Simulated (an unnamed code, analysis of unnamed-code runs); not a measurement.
# N_i (6-fold void) (−3) in a 54-atom cell of AlN (F-43m), part 2 of 2

One charge state (−3) of a self-interstitial in AlN (F-43m), run in a cell of 54 host atoms with 1 N put in.

unnamed code; plane-wave PAW DFT, PBE; relaxation and single points of a defect supercell at fixed charge in a uniform background.

So far: Starting point; Relaxing the atoms, PBE.

### Step 3. Levels and charges at this geometry

Level of this step: plane-wave PAW DFT, PBE; single point of a charged defect supercell on the structure relaxed with PBE; PAW set soft_1 (unnamed code).

Defect states can disperse in a cell of this size, so the energy is taken again at a 2×2×2 shifted mesh, on the relaxed structure. This run also reports how far each state near the gap is spread.

The sampling is now a 2×2×2 shifted mesh.

Contents of qm3.point/input.yaml:

```yaml
crystal:
  checkpoint: "../qm3.relax_smeared.run"
  host: checkpoint
total_charge: -3
basis:
  ecutwfc: 420
  xc_grid: 2
hamiltonian:
  xc: pbe
  pseudopotentials: { kind: paw, paw: { folder: soft_1 } }
kpoints:
  mp_grid: { grid: [2, 2, 2], shift: [0.5, 0.5, 0.5] }
scf:
  occupations: { method: fermi_dirac, width: 0.01 }
  max_iter: 60
output:
  forces: true
  eigenvalues: true
  charged_corrections:
    epsilon: 4.64
    static_epsilon: 8.51
    defect_position: [0.875, 0.208333, 0.208333]
  eigenstates: { localisation: true }
  populations: true
  band_densities: [{ bands: [v1, v1] }, { bands: [c1, c1] }]
  write_density: true
  write_potential: true
  volumetric_format: npy
  elf: true
checkpoint:
  read: "../qm3.relax_smeared.run"
  write: "../qm3.point.run"
  compress: false
  write_wavefunctions: false
  write_every: 100000
```

Started as:

```bash
$ dft run input.yaml --threads 4 --pin off --max-ram 7536MiB --backend cpu --events-out ev --progress --plain --runs-dir out
```

Numbers of over 12 decimals in the logs are rounded to 6 here.

The log of the run:

```text
[...]
Warning: the atoms were moved onto the symmetric positions of the space group found under crystal.symmetry.tolerance 1.0e-5 (fractional; [...]
Warning: crystal.symmetry: narrowed to the stabiliser of the k-point mesh — unitary ops 24 → 6; [...]
Warning: checkpoint.read: the run can stay near the saved state's solution: 49 site(s) moved relative to the saved geometry (max |Δs| = 7.800e-6 fractional); [...]
crystal.checkpoint: the structure is that of <dir>, a `relax` run, at its step 9: its result, under pbe at a charge of -3 e; 55 atoms read, 0 with a starting moment; crystal.structure_sha256 for this input is
[...]
Crystal: 55 atoms, lattice volume = 575.972 Å³
Basis set: ecut = 420 eV, 11191 PW (Γ), exchange–correlation on 128×128×128 points (8 copies of the dense FFT grid, shifted against one another)
Bands: 167, of which v1, the nominal top of the filled ones, is band 112 counted from 1 (111 counted from 0)
Symmetry: 6 space group operations
k-points: 2 of 8 (time reversal used)
[...]
iter 1 solved again at ethr=1.42e-4 eV; its pass at ethr=3.10e-3 eV (dr2=3.18e-1 eV) is discarded
[...]
SCF iter   8: F=-25303.983898 eV  HF=-25303.983898 eV  |F-HF|=2.59e-9  |Δ(HF+E_count)|=   8.37e-8  Δρ=1.45e-6  dr2=8.70e-9  ethr=4.46e-11  ⟨swp⟩=5.5  Hψ=1726  notcnv=0
SCF 1 converged in 8 iterations: F = -25303.983898 eV  dr2 = 8.70e-9
[...]
SCF converged after 8 iterations
Free energy (F): -25303.983898 eV
[...]
Internal energy: -25303.983898 eV  (E = F + TS)
E sigma→0 (E₀):  -25303.983898 eV
Fermi energy:    9.899768 eV
[...]
--- Forces (eV/Å), atoms counted from 1 ---
  atom   1  Al    -0.00729438    -0.05965096    -0.05965096
  atom   2  N     -0.04892774    -0.00186978    -0.00186978
  atom   3  Al     0.09498295    -0.09189221     0.09498295
  [... 3 atoms left out ...]
  atom   7  Al     0.09498295     0.09498295    -0.09189221
  [... 1 atom left out ...]
  atom   9  Al    -0.08855873    -0.08855873    -0.08855873
  [... 28 atoms left out ...]
  atom  38  N     -0.02173595    -0.02173595    -0.02173595
  [... 1 atom left out ...]
  atom  40  N     -0.00186978    -0.00186978    -0.04892774
  [... 2 atoms left out ...]
  atom  43  Al    -0.05965096    -0.00729438    -0.05965096
  atom  44  N     -0.00186978    -0.04892774    -0.00186978
  atom  45  Al    -0.09189221     0.09498295     0.09498295
  [... 9 atoms left out ...]
  atom  55  N     -0.01182466    -0.01182466    -0.01182466
  max |Σ_I F_I| component: 3.89e-6 eV/Å
--- Charged-cell corrections in eV (Makov–Payne, q = -3.000 e, ε = 4.640 of the electrons, 8.510 with the ions) ---
[...]
E_corr1          = +4.847882  (monopole, q²α_M/2εL)
  F Makov-Payne    = n/a  (the rows are of the electrons' constant alone; dft place-levels tells what screens the charge)
[...]
--- Band table (eV) ---
[...]
--- Löwdin populations: 55 sites ---
  site symbol       q [e]
     0     Al      1.9868
     1      N      6.0132
     2     Al      1.9688
  [... 3 atoms left out ...]
     6     Al      1.9688
  [... 1 atom left out ...]
     8     Al      1.9689
  [... 28 atoms left out ...]
    37      N      6.0126
  [... 1 atom left out ...]
    39      N      6.0132
  [... 2 atoms left out ...]
    42     Al      1.9868
    43      N      6.0132
    44     Al      1.9688
  [... 9 atoms left out ...]
    54      N      6.2231
  spilling = 0.008106 (of n_electrons = 224.000000)
--- Band densities, each state counted as filled ---
  window                                       electrons  max residual (eV)  cut levels
  bands: [v1, v1]                               2.000000             3.1e-9           1
  bands: [c1, c1]                               2.000000             6.8e-5           0
```

Wall time 12 s (4 threads of Arm Neoverse V2, shared host); peak memory 1.2 GiB.

The column dr2 measures how far the density is from self-consistency, as an energy; F and HF (Harris–Foulkes) agree once it is small.

Under PBE at a 2×2×2 shifted mesh the largest force component on this structure is 0.09 eV/Å.

From eigenstates.tsv, first k-point; energies on the run's zero. The participation number counts the atoms that a state is spread over, of 55; bands count from 0.

```csv
spin,band,energy (eV),occupation,participation,largest share on,share
both,106,6.834,2.00,10.7,N2,0.17
both,107,7.076,2.00,12.9,N16,0.16
both,108,7.076,2.00,12.9,N44,0.15
both,109,8.957,2.00,4.6,N55,0.45
both,110,9.052,2.00,5.0,N55,0.42
both,111,9.052,2.00,5.0,N55,0.42
both,112,11.072,0.00,46.3,Al37,0.03
both,113,11.331,0.00,49.5,Al37,0.04
both,114,11.331,0.00,49.5,Al37,0.04
both,115,11.404,0.00,49.5,N36,0.04
both,116,12.021,0.00,47.2,Al53,0.04
```

Under PBE at the first k-point of a 2×2×2 shifted mesh, the highest filled state is spread over 5 of 55 atoms, and the lowest empty one, 2.02 eV above it, is spread over 46 of 55 atoms.

Löwdin populations of the atoms near the centre, and their excess over far atoms of the same element, which can also hold differences between inequivalent host sites (the log counts sites from 0):

```csv
atom,distance from the centre (Å),electrons,excess
N55,0.94,6.223,0.202
Al45,1.70,1.969,-0.015
Al7,1.71,1.969,-0.015
Al3,1.71,1.969,-0.015
N44,2.03,6.013,-0.008
N40,2.04,6.013,-0.008
N2,2.04,6.013,-0.008
Al9,2.71,1.969,-0.015
```

Smooth density of the highest filled band in the ac plane at fractional y = 0.208, through the centre, with atoms of N within 0.45 Å of it.

Ten steps, logarithmic in the rise over the least value, from '_' (0.00 Å⁻³) to '@' (0.48 Å⁻³), each cell a mean:
```
__....______________________________________________
____________________________________________________
____________________________________________________
____________________________________________________
____________________________________________________
____________________________________________________
____________________________________________________
____________________________________________________
____________________________________________________
____________________________________________________
____________________________________________________
____________________________________________________
..__________________________________________________
....______________________________....__..::::::..__
......____________________________....__::--======::
--......__________________________....__::++**####++
++--____________________________________::++##@@@@%%
##==::__________________________________::++%%@@@@@@
##++::__________________________________..--**%%@@%%
**==::..__________________________________..--**####
==--::______________________________________..--====
....____________________________________________....
....________________________________________________
......______________________________________________
```
Columns run along a (9.3 Å), rows up along c (9.3 Å). Atoms in or near the plane, at fractional coordinates: N at (0.92, 0.25).

Smooth density of the lowest empty band in the ac plane at fractional y = 0.208, through the centre, with atoms of N within 0.45 Å of it.

Ten steps, logarithmic in the rise over the least value, from '0' (0.01 × 1e-2 Å⁻³) to '9' (2.24 × 1e-2 Å⁻³), each cell a mean:
```
53246677765578999864567776
65335677765568999875466777
65334567765457899976445677
65323456654335788876424566
54323344554213467765312345
32345554333223455544433334
32467776533344555434555544
43578898763356666655677665
54578999975356777765677776
64468999986446677764467777
65446899987545667664345677
65334688987533456654224566
54322467776422345543201345
43223345554333333333100134
33244554332245554233100222
23355666533356665433112344
42356777654456777643235666
42245677764346777654236876
32124677764335677764225785
10002467765323567764223465
10001246665322456664222232
22223334565445545554333332
33344555543467765434555544
42345666653578887644666665
```
Columns run along a (9.3 Å), rows up along c (9.3 Å). Atoms in or near the plane, at fractional coordinates: N at (0.92, 0.25).

ELF in the ac plane at fractional y = 0.208, through the centre, with atoms of N within 0.45 Å of it. It is the smooth field of the valence electrons, not physical close to the nuclei.

Ten even steps from '0' (0.04) to '9' (0.85), each cell a mean:
```
57764101257752101467641002
12322100012221000112211000
00000000000000000000000000
10000002210000012210000012
53100013652000014641000025
97410014886300016885200037
99841004899730015999510027
89963002689852003799741015
56753101357652001367641002
12221000012221000112211000
00000000000000001000000000
20000002210000012210000012
63100013552000025631000014
87410014786300026873111114
59841004899730016984246532
25863002699852014784268885
52343101357752001453269888
84111100012221000111148758
96200000000000000000026888
86200001210000012210002588
43100013552000014541000134
22100014786300015885200012
67530003899730015999510014
89863002699852014799741014
```
Columns run along a (9.3 Å), rows up along c (9.3 Å). Atoms in or near the plane, at fractional coordinates: N at (0.92, 0.25).

From the caveats of place-levels on the PBE run of this state at a 2×2×2 shifted mesh, each cut to its opening words:

- charge −3: it parts from the run at its places by a charge that spreads by about 1.6 Å along one vector (1.3 Å or more is wide), by its potential at epsilon 4.64, taken [...]
- charge −3: its alignment with the host at atomic sites is doubtful: the mean over the far sites moves by +0.0644 eV from their farther parts to their nearer, more than [...]
- charge −3: the far atoms show a dipole or second moment of the defect's charge, for which the correction takes or leaves out 0.169 eV: further moments aren't read, and [...]
- charge −3: its displacements don't fall off away from the defect: farther atoms stand 0.013 Å off the host's places

### Step 4. What came out

```
charge                                                                 : −3
total moment                                                           : none, the run has no spin polarisation
energy gained in the first finished relaxation of this state as set up : 8.79 eV, from the start as set up
largest displacement from the places given at the start                : 0.94 Å
neighbours of N55                                                      : Al 1.77, Al 1.77, Al 1.77, Al 1.77, N 2.43, N 2.43, N 2.43, N 2.43, N 2.43, N 2.43 Å
highest filled state at the first k-point                              : spread over 5 of 55 atoms
lowest empty state at the first k-point                                : 2.02 eV above it, spread over 46 of 55 atoms
```

In words: At charge −3 the cell relaxes by 8.79 eV from its start (a figure that depends in part on that start) in its first finished relaxation; after the last one (PBE) atoms stand up to 0.94 Å from the places given at the start; at the first k-point the highest filled state is spread over 5 of 55 atoms and the lowest empty one lies 2.02 eV above it. place-levels (PBE) holds charge −3 at 0 μB (lowest) and 2 μB (1.14 eV over the lowest). The energy fell by 8.786 eV from the randomly displaced start; against the sites as typed, N55 ends farthest off, by 0.94 Å, once the mean shift is taken out. N55 ends 0.94 Å from where it was put, so the defect's name tells the start alone. Against a neutral run at the same places, place-levels reads the difference in charge as wide (1.57 Å where it is widest against the cell, wide from 1.32 Å); the carrier so read can be that of either run. Keep in mind: PBE makes the gap too small and tends to spread out bound carriers.

[Logs are printed without paths, hosts, clocks, repeated set-up lines and the standing remarks that a program may print on its own settings, such as how far it seeks lower states.]

[Hosts, paths, dates, database ids (printed as entryN), source tags and the programs' standing remarks are cut or masked in the printed files.]

[A defect's name tells the site on which it was built; relaxed atoms can leave that site.]

[For some hosts the program warned that the k-mesh of the response run may be too coarse for force constants and the static dielectric constant; such warnings are not shown here.]
